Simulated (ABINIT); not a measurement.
TiO2 (Rutile), treated twice.

```xyz
6
Lattice="4.5922 0.0000 0.0000 0.0000 4.5922 0.0000 0.0000 0.0000 2.9574" Properties=species:S:1:pos:R:3 pbc="T T T"
Ti    0.0000    0.0000    0.0000
Ti    2.2961    2.2961    1.4787
O     1.4004    1.4004    0.0000
O     0.8957    3.6965    1.4787
O     3.1918    3.1918    0.0000
O     3.6965    0.8957    1.4787
```

The cell and positions come from the Crystallography Open Database and are kept as given unless a step says otherwise.

The first (ABINIT, G0W0 on PBE, norm-conserving files, 4×4×4 mesh, 92 bands, screening to 103.4 eV, Godby-Needs plasmon pole) moved the gap on the mesh from 1.92 eV to 3.38 eV.

What gap does the second give (ABINIT, evGW on PBE, norm-conserving files, 4×4×4 mesh, 92 bands, screening to 103.4 eV, Godby-Needs plasmon pole, carried to self-consistency)?

4.10 eV, that is +0.72 eV from the first. Updating W too weakens the screening and widens the gap further.

The 4×4×4 mesh is coarse for this cell, which bears on the long-range parts of exchange and screening.

In the updated screening the q = 0 part is built from Kohn-Sham bands under a rigid shift, the other q from the quasiparticle levels.

Measured cost of this study's runs, whether or not they are used above (ABINIT, PBE, TiO2, 6 atoms, cutoff 38 Ha), all on 4 MPI ranks of Arm Neoverse V1, shared host:

| run | k-mesh | bands | screening cutoff | frequencies | runs | wall time |
| --- | --- | --- | --- | --- | --- | --- |
| SCF | 4×4×8 | – | – | – | 1 | 66 s |
| states at fixed density | 4×4×4 | 100 | – | – | 1 | 61 s |
| screening | 4×4×4 | 92 | 3.8 Ha | plasmon pole | 1 | 2.6 min |
| G0W0 self-energy | 4×4×4 | 92 | 3.8 Ha | plasmon pole | 1 | 5.9 s |
| screening, one cycle | 4×4×4 | 92 | 3.8 Ha | plasmon pole | 6 | 31 s to 2.1 min each |
| evGW self-energy, one cycle | 4×4×4 | 92 | 3.8 Ha | plasmon pole | 3 | 5.9 min each |

Each time is that of one step. Some steps read the files of earlier runs, which need not all be listed here.

[Paths, hosts, dates, memory and timing lines, banners, echoed tables and standing remarks are left out of the program output.]

[Logs are printed without paths, hosts, clocks, repeated set-up lines and the standing remarks that a program may print on its own settings, such as how far it seeks lower states.]

[Runs of the session that timed out or met a known fault of the program may be left out.]

[Hosts, paths, dates, database ids (printed as entryN), source tags and the programs' standing remarks are cut or masked in the printed files.]

[G0W0 gaps are taken among the corrected bands and points alone; a level outside them can change the order at an edge.]

[Where the unnamed code stands beside ABINIT at settings called matched, ABINIT's density can come from a denser mesh and the files from another edition; pairs whose starting gaps differed by over 0.03 eV were left out, so agreement reads better than it is.]
